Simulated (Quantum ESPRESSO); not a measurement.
```
Bands by layer and vacuum level of monolayer SiS2
1.0
     7.94686    0.00000    0.00000
     0.00000    5.87957    0.00000
     0.00000    0.00000   18.01918
S Si
8 4
Direct
  0.35461 0.65472 0.58394
  0.14539 0.15472 0.58394
  0.89610 0.68984 0.57696
  0.60390 0.18984 0.57696
  0.39610 0.27877 0.42304
  0.10390 0.77877 0.42304
  0.85461 0.31388 0.41606
  0.64539 0.81388 0.41606
  0.13563 0.81558 0.54011
  0.36437 0.31558 0.54011
  0.63563 0.15302 0.45989
  0.86437 0.65302 0.45989
# method: DFT, PBEsol, plane waves, ultrasoft GBRV pseudopotentials, scalar-relativistic
# program: Quantum ESPRESSO 7.5
# settings of one run: cutoff 544.2 eV, 4×6×1 k-mesh, fd occupations, smearing width 0.02 eV, gbrv-pbesol-1.5, 49 bands, photon energies (21.2, 100, 1486.7, 5414.7, 5950) eV, gaussian fwhm 0.3 eV, lorentzian fwhm at zero 0.05 eV, lorentzian slope 0.03 eV per eV, sample temperature 20 K, light unpolarised, analyser angle 90 deg from the beam (unpolarised) or the polarisation (linear), emission gaussian fwhm 0.5 eV, DOS method Gaussian
# notes: The affinity uses the Kohn–Sham gap, which is too small, so the true affinity is lower and the true ionisation potential usually higher.
# ionisation potential: 6.57 eV
# electron affinity (Kohn–Sham): 3.26 eV
```

Measured cost of this study's runs, whether or not they are used above (SiS2, 12 atoms, cutoff 544.2 eV), on shared hosts:

| program | run | level | k-mesh | hardware | wall time |
| --- | --- | --- | --- | --- | --- |
| Quantum ESPRESSO's pw.x | relaxation of atoms | PBEsol+D3(BJ) | 4×4×1 | 4 MPI ranks of Intel Xeon at 2.70GHz | 9.4 min |
| Quantum ESPRESSO's pw.x | SCF | PBEsol | 4×6×1 | 4 MPI ranks of Intel Xeon at 2.70GHz | 4 min |
| Quantum ESPRESSO's pp.x and average.x | post-processing | PBEsol | 4×6×1 | 1 thread of Intel Xeon at 2.70GHz | 6.9 s |
| Quantum ESPRESSO's projwfc.x | projections | PBEsol | 4×6×1 | 4 MPI ranks of Intel Xeon at 2.70GHz | 4 s |
| Quantum ESPRESSO's pw.x | bands at fixed density | PBEsol | – | 4 MPI ranks of Intel Xeon at 2.70GHz | 8.1 min |

Each time is that of one step. Some steps read the files of earlier runs, which need not all be listed here.

[Logs are printed without paths, hosts, clocks, repeated set-up lines and the standing remarks that a program may print on its own settings, such as how far it seeks lower states.]

[Hosts, paths, dates, database ids (printed as entryN), source tags and the programs' standing remarks are cut or masked in the printed files.]

[Maps of the electrostatic potential energy from the unnamed code leave out the sawtooth potential of an applied field or a dipole correction, so their vacuum need not be flat; work functions include it.]
